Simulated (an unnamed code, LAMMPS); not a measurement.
## Structural relaxation of glassy 75SrO-25TiO2 (mol %) (63 atoms)

Wanted: the relaxed structure of glassy 75SrO-25TiO2 (mol %) (63 atoms) and its electronic structure.

Calculated with the unnamed code; Kohn-Sham DFT, PBEsol, PAW (set soft_1), plane waves.

Most raw output is cut from this account.

**1. Starting point**

The cell holds 63 atoms: 21 Sr, 7 Ti and 35 O. Cell: a = 9.991 Å, b = 9.991 Å, c = 9.991 Å, α = 90.0°, β = 90.0°, γ = 90.0°. 63 atoms (21 Sr, 7 Ti, 35 O) placed at random at 4.92 g/cm³, melted at 4000 K for 10 ps at fixed volume with the Morse and Coulomb pair potential with partial charges (Pedone, Malavasi, Menziani, Cormack and Segre, J. Phys. Chem. B 110, 11780 (2006)). Quenched from 4000 K to 300 K at 25 K/ps and fixed volume, held 10 ps at zero pressure.

Before any run, some limits are plain. The quench rate of 25 K/ps far exceeds what a furnace or splat quench reaches, so expect more defects and frozen-in strain than in a real sample. The network of bonds at the start is that of the classical potential that made the cell. Sampling is at Γ alone, for a cell whose shortest periodic width is 10 Å.

**2. How the cell was made**

A classical potential supplies the starting structure, since it reaches far longer times than DFT.

This step: classical MD, Morse and Coulomb pair potential with partial charges (Pedone, Malavasi, Menziani, Cormack and Segre, J. Phys. Chem. B 110, 11780 (2006)) (LAMMPS 22 Jul 2025 - Update 4).

Input file in.lmp:

```
# melt-quench of Sr21Ti7O35
units metal
atom_style charge
boundary p p p
region box block 0 9.7401 0 9.7401 0 9.7401
create_box 3 box
mass 1 87.6200   # Sr
mass 2 47.8670   # Ti
mass 3 15.9990   # O
create_atoms 1 random 21 629582 NULL overlap 1.5 maxtry 2000
create_atoms 2 random 7 629589 NULL overlap 1.5 maxtry 2000
create_atoms 3 random 35 629596 NULL overlap 1.5 maxtry 2000
pair_style hybrid/overlay pedone 5.5 coul/long 8.0
pair_coeff * * coul/long
pair_coeff 1 3 pedone 0.019623 1.886000 3.328330 3   # Sr-O
pair_coeff 2 3 pedone 0.024235 2.254703 2.708943 1   # Ti-O
pair_coeff 3 3 pedone 0.042395 1.379316 3.618701 22   # O-O
set type 1 charge 1.2
set type 2 charge 2.4
set type 3 charge -1.2
kspace_style pppm 1.0e-4
neigh_modify delay 0 every 1 check yes
thermo_style custom step time temp pe press density
thermo_modify norm yes
timestep 0.002
thermo 100
min_style cg
minimize 1e-4 1e-4 200 2000
reset_timestep 0
velocity all create 4000 629583 mom yes dist gaussian
fix lim all nve/limit 0.05
fix lan all langevin 4000 4000 0.2 629584 zero yes
thermo 500
run 1000 post no
# [... 7 lines left out ...]
fix md all nvt temp 4000 300 0.2
run 74000 post no
unfix md
thermo 1666
fix md all npt temp 300 300 0.2 iso 0 0 2
run 5000 post no
unfix md
write_dump all custom glass.dump id type xs ys zs modify sort id
```

Launch:

```sh
> lmp -in in.lmp -log none -nocite
```

**3. Single point at the start**

The forces at the start show how far the geometry lies from a minimum of this functional.

Input file input.yaml:

```yaml
crystal:
  lattice:
    - [9.9912, 0.0, 0.0]
    - [0.0, 9.9912, 0.0]
    - [0.0, 0.0, 9.9912]
  atoms:
    - { symbol: Sr, position: [0.61089, 0.09024, 0.26683] }
    - { symbol: Sr, position: [0.86851, 0.80955, 0.70562] }
    - { symbol: Sr, position: [0.99085, 0.12279, 0.77768] }
    - { symbol: Sr, position: [0.98329, 0.23912, 0.47007] }
    - { symbol: Sr, position: [0.89212, 0.33455, 0.20204] }
    - { symbol: Sr, position: [0.55916, 0.76696, 0.54296] }
    - { symbol: Sr, position: [0.75329, 0.97242, 0.9863] }
    - { symbol: Sr, position: [0.90999, 0.42276, 0.90079] }
[... 51 atom lines left out ...]
    - { symbol: O, position: [0.9872, 0.56614, 0.11525] }
    - { symbol: O, position: [0.87578, 0.08441, 0.28896] }
    - { symbol: O, position: [0.09398, 0.63244, 0.82822] }
    - { symbol: O, position: [0.1313, 0.30988, 0.86157] }
kpoints:
  mp_grid: { grid: [1, 1, 1] }
hamiltonian:
  xc: pbesol
  pseudopotentials: { kind: paw, paw: { folder: soft_1 }, xc_functional: pbe }
scf:
  occupations: { method: fixed }
output:
  forces: true
```

Launch:

```sh
> dft run input.yaml --threads 4 --pin off --max-ram 8192MiB --backend cpu --events-out ev --progress --plain --runs-dir out
```

Run time: 10 s. Hardware: 4 threads of Arm Neoverse V2, shared host; peak memory 1.2 GiB.

Read from the output:

```
free energy            : -110368.9196 eV
free energy per atom   : -1751.8876 eV/atom
SCF cycles             : 16
r.m.s. force component : 0.7062 eV/Å
longest force          : 2.419 eV/Å
Fermi energy           : 7.888 eV
```

The r.m.s. force component of 0.71 eV/Å sets the starting point.

Length of the force by element:

```csv
element,coordination,atoms,mean length of the force (eV/Å),spread,least,most
O,all,35,1.20,0.568,0.207,2.42
Sr,all,21,0.972,0.429,0.119,1.84
Ti,all,7,1.04,0.5,0.319,1.87
```

**4. Relaxation**

The atoms are relaxed in the fixed cell, aiming at the force tolerance of the input.

Edit input.yaml of step 3 so:

```diff
@@ -16 +16,4 @@
   forces: true
+relax:
+  f_tol: 0.05
+  max_steps: 120
```

Run time: 1.8 min. Hardware: 4 threads; peak memory 1.2 GiB.

Step by step:

```
step  energy less that of the first step (eV)  largest force component (eV/Å)
   1                                   0.0000                          2.0070
   2                                  -2.9170                          1.2075
   3                                  -4.0616                          0.7428
   4                                  -4.7901                          0.6263
   5                                  -5.3352                          0.5584
   6                                  -5.6293                          0.2442
   7                                  -5.7292                          0.3868
   8                                  -5.7520                          0.2381
   9                                  -5.8755                          0.2100
  10                                  -5.9837                          0.4280
  11                                  -6.0970                          0.3271
  12                                  -6.2322                          0.3059
  13                                  -6.3583                          0.1905
  14                                  -6.4273                          0.1662
  15                                  -6.4152                          0.1986
  16                                  -6.4433                          0.0881
  17                                  -6.4454                          0.0753
  18                                  -6.4507                          0.0429
```

Relaxation step 15 was tried and not accepted.

The atoms that moved most (Å):

| atom | dx | dy | dz | length |
| --- | --- | --- | --- | --- |
| O38 | 0.242 | 0.708 | -1.135 | 1.360 |
| O52 | -0.526 | 0.380 | -0.838 | 1.060 |
| O43 | 0.659 | 0.631 | -0.295 | 0.959 |
| O48 | -0.687 | 0.379 | -0.303 | 0.841 |
| Ti28 | 0.033 | 0.494 | -0.673 | 0.835 |
| O59 | -0.457 | -0.623 | -0.094 | 0.778 |
| O54 | 0.363 | -0.473 | -0.480 | 0.766 |
| O30 | 0.231 | 0.654 | 0.294 | 0.753 |

The relaxation changed the energy by -102 meV/atom, and atoms moved by 0.56 Å r.m.s., 1.4 Å at most.

**5. Distances and neighbours after relaxation**

Bonds before and after, by the cutoffs listed below:

```
pair  bonds before  bonds after  mean before (Å)  mean after (Å)  spread before (Å)  spread after (Å)
O-Sr           137          127            2.690           2.577              0.203             0.208
```

Density 4.55 g/cm³, 15.83 Å³ an atom.

Pair distribution functions g(r), in bins of 0.2 Å:

```csv
r (Å),total,O-O,O-Sr,O-Ti,Sr-Sr,Sr-Ti,Ti-Ti
1.70,0.13,0.00,0.00,1.06,0.00,0.00,0.00
1.90,1.24,0.00,0.00,10.04,0.00,0.00,0.00
2.10,0.43,0.00,0.00,3.50,0.00,0.00,0.00
2.30,0.62,0.00,1.57,0.33,0.00,0.00,0.00
2.50,2.30,0.20,5.96,0.24,0.00,0.00,0.00
2.70,1.33,1.63,2.02,0.66,0.00,0.00,0.00
2.90,1.00,2.62,0.51,0.00,0.00,0.00,0.00
3.10,0.87,1.43,0.39,0.16,0.91,1.65,3.42
3.30,1.08,1.31,0.49,0.15,1.81,3.74,0.00
3.50,1.05,1.11,0.53,0.13,2.23,3.33,0.00
3.70,0.95,1.10,0.60,0.36,2.22,1.19,1.20
3.90,0.87,1.15,0.54,0.53,1.32,1.25,1.08
4.10,0.78,0.61,0.54,0.66,1.61,1.78,0.00
4.30,0.85,0.66,0.96,1.05,0.77,0.87,0.84
4.50,0.99,0.73,0.87,2.24,0.97,0.67,0.00
4.70,1.18,1.14,1.37,1.17,0.82,0.97,0.74
4.90,1.17,0.87,1.60,1.57,0.37,0.90,0.67
```

Bonds by pair of elements; cutoffs follow the first minimum of g(r), held within bounds set by covalent radii, and pairs that aren't listed don't count as bonded:

| pair A-B | cutoff (Å) | bonds | mean length (Å) | spread (Å) | shortest (Å) | B about A | A about B |
| --- | --- | --- | --- | --- | --- | --- | --- |
| O-Sr | 3.23 | 127 | 2.58 | 0.208 | 2.27 | 3.63 | 6.05 |
| O-Ti | 2.64 | 35 | 1.95 | 0.153 | 1.75 | 1 | 5 |

The cutoff for O-Ti falls short of the minimum of g(r), so counts run low and odd coordinations can be artefacts.

How many atoms have how many bonded neighbours:

| element | mean | 2 | 3 | 4 | 5 | 6 | 7 | 8 |
| --- | --- | --- | --- | --- | --- | --- | --- | --- |
| O | 4.63 | 1 | 1 | 13 | 15 | 5 | 0 | 0 |
| Sr | 6.05 | 0 | 0 | 0 | 5 | 11 | 4 | 1 |
| Ti | 5 | 0 | 0 | 1 | 5 | 1 | 0 | 0 |

Bond angles (no mean is given where the spread exceeds 20°):

| angle | count | mean (°) | spread (°) |
| --- | --- | --- | --- |
| O-Sr-O | 327 | - | - |
| Sr-O-Sr | 184 | - | - |
| Sr-O-Ti | 117 | - | - |
| O-Ti-O | 71 | - | - |
| Ti-O-Ti | 6 | - | - |

Bond length by coordination (bonds to H left out):

| element | coordination | atoms | mean bond length (Å) |
| --- | --- | --- | --- |
| O | 2 | 1 | 2.07 |
| O | 3 | 1 | 2.11 |
| O | 4 | 13 | 2.36 |
| O | 5 | 15 | 2.47 |
| O | 6 | 5 | 2.58 |
| Sr | 5 | 5 | 2.49 |
| Sr | 6 | 11 | 2.58 |
| Sr | 7 | 4 | 2.62 |
| Sr | 8 | 1 | 2.69 |
| Ti | 4 | 1 | 1.81 |
| Ti | 5 | 5 | 1.94 |
| Ti | 6 | 1 | 2.07 |

First main peaks of g(r), for some of the pairs, lie near 2.9 Å (O-O), 2.5 Å (O-Sr), 1.9 Å (O-Ti), 3.4 Å (Sr-Sr) and 3.3 Å (Sr-Ti).

**6. Single point at the relaxed geometry**

One more single point at the end of the walk gives the fuller output and checks the residual forces.

Input file input.yaml:

```yaml
crystal:
  lattice:
    - [9.9912, 0.0, 0.0]
    - [0.0, 9.9912, 0.0]
    - [0.0, 0.0, 9.9912]
  atoms:
    - { symbol: Sr, position: [0.57547, 0.07864, 0.32836] }
    - { symbol: Sr, position: [0.83441, 0.78807, 0.70704] }
    - { symbol: Sr, position: [0.02422, 0.09126, 0.7604] }
    - { symbol: Sr, position: [0.93113, 0.22174, 0.45228] }
    - { symbol: Sr, position: [0.88404, 0.33829, 0.1706] }
    - { symbol: Sr, position: [0.50963, 0.81212, 0.57327] }
    - { symbol: Sr, position: [0.78382, 0.97789, 0.02613] }
    - { symbol: Sr, position: [0.95493, 0.39941, 0.86869] }
[... 51 atom lines left out ...]
    - { symbol: O, position: [0.0089, 0.51955, 0.07149] }
    - { symbol: O, position: [0.84872, 0.04686, 0.27551] }
    - { symbol: O, position: [0.14719, 0.65141, 0.83518] }
    - { symbol: O, position: [0.15899, 0.27961, 0.83985] }
kpoints:
  mp_grid: { grid: [1, 1, 1] }
hamiltonian:
  xc: pbesol
  pseudopotentials: { kind: paw, paw: { folder: soft_1 }, xc_functional: pbe }
scf:
  occupations: { method: fixed }
output:
  forces: true
  stress: true
  populations: true
  dos:
    method: { smearing: { sigma: 0.08 } }
    de: 0.1
    projected: { site_lists: { O: [O], Sr: [Sr], Ti: [Ti] } }
  eigenvalues: true
  write_density: true
  write_potential: true
  volumetric_format: npy
  elf: true
```

Run time: 18 s. Hardware: 4 threads; peak memory 1.2 GiB; 69 s of CPU time.

Read from the output:

* free energy: -110375.3703 eV
* free energy per atom: -1751.9900 eV/atom
* SCF cycles: 17
* pressure: -0.9187 GPa
* r.m.s. force component: 0.01262 eV/Å
* longest force: 0.05198 eV/Å
* Fermi energy: 7.606 eV
* gap (highest filled to lowest empty level): 3.022 eV
* spilling of the projection: 0.01419

Density of states as counts of states in windows of 1 eV (from the Fermi level), total and the larger projections:

```
from (eV)  to (eV)  total   O p  Ti d  Sr p
      -14      -13   21.7   0.2   0.1  13.7
      -13      -12    4.9   0.0   0.0   2.5
      -12       -4    0.0   0.0   0.0   0.0
       -4       -3   43.3  32.2   7.1   0.5
       -3       -2   59.4  48.6   6.1   0.8
       -2       -1   55.7  50.3   1.1   0.6
       -1        0   50.8  46.9   0.5   0.7
        0        1    0.8   0.8   0.0   0.0
        1        2    0.0   0.0   0.0   0.0
        2        3    1.3   0.1   0.6   0.0
        3        4   33.5   4.9  22.2   0.1
        4        5   32.1   4.3  12.2   0.1
```

The curve was stored every 0.100 eV, coarse against its broadening of 0.08 eV, so these counts are rough.

With fixed occupations the program's Fermi level is the highest filled level; weight inside the gap is the broadening of levels at its edges.

Between -26 and -14 eV lie 169 more states.

The stored curve holds about 406 of the 504 electrons; the rest, give or take the few that broadening carries across the Fermi level, lie in deeper levels below its range.

The levels nearest the highest filled one (over half full), pooled over k-points and spins:

```
level less the highest filled one (eV)  occupation
                                -0.328           2
                                -0.256           2
                                -0.201           2
                                -0.109           2
                               -0.0869           2
                                     0           2
                                  3.02           0
                                  3.08           0
                                  3.11           0
                                  3.25           0
                                  3.31           0
                                  3.33           0
```

The largest share in the top eV of filled states is O p (96 % of the projected weight), and in the lowest eV of empty states Ti d (73 % of the projected weight).

The surroundings of Ti28, one of the 7 Ti atoms, nearest first, numbered as they follow in the input and with coordinates relative to it.

| atom | x | y | z | distance (Å) | bonds |
| --- | --- | --- | --- | --- | --- |
| Ti28 | 0.00 | 0.00 | 0.00 | 0.00 | 5 |
| O52 | 0.56 | 0.61 | -1.64 | 1.83 | 6 |
| O49 | 0.62 | -1.81 | -0.21 | 1.92 | 4 |
| O58 | -0.87 | 1.56 | 0.74 | 1.93 | 5 |
| O56 | -1.81 | -0.59 | -0.67 | 2.01 | 4 |
| O38 | 1.78 | 0.48 | 0.85 | 2.03 | 5 |
| O30 | -0.75 | -0.75 | 2.48 | 2.70 | 2 |
| Sr21 | 1.09 | -1.56 | -2.69 | 3.30 | 6 |

The column of bonds counts only the pairs O-Sr within 3.23 Å, O-Ti within 2.64 Å; other neighbours, such as metal atoms beside each other in a compound, aren't counted, and periodic images can show an atom twice.

**7. What came out**

```
energy change in the relaxation                  : -102.4 meV/atom
r.m.s. displacement                              : 0.5618 Å
largest displacement                             : 1.36 Å
free energy per atom                             : -1751.9900 eV/atom
pressure                                         : -0.9187 GPa
r.m.s. force component                           : 0.01262 eV/Å
gap (highest filled to lowest empty level) : 3.022 eV
wall time of the 3 DFT runs                      : 2.3 min
```

In words: Relaxation lowers the energy by 102 meV/atom and moves atoms by 0.56 Å r.m.s.; the r.m.s. force component goes from 0.71 to 0.013 eV/Å. From the first step to the last the energy fell by 6.451 eV, and the largest move was 1.36 Å (O38). The O-Sr bonds go from 2.690 Å (spread 0.203) to 2.577 Å (spread 0.208), and their number from 137 to 127. Between filled and empty levels lie 3.02 eV (at Γ alone); a semilocal functional tends to put such gaps too low. In a disordered cell it changes from sample to sample, and tail or defect levels can set it.

Caveats: The starting topology of bonds comes from the classical model; in DFT atoms moved by 0.56 Å r.m.s.

[Logs are printed without paths, hosts, clocks, repeated set-up lines and the standing remarks that a program may print on its own settings, such as how far it seeks lower states.]

[Hosts, paths, dates, database ids (printed as entryN), source tags and the programs' standing remarks are cut or masked in the printed files.]
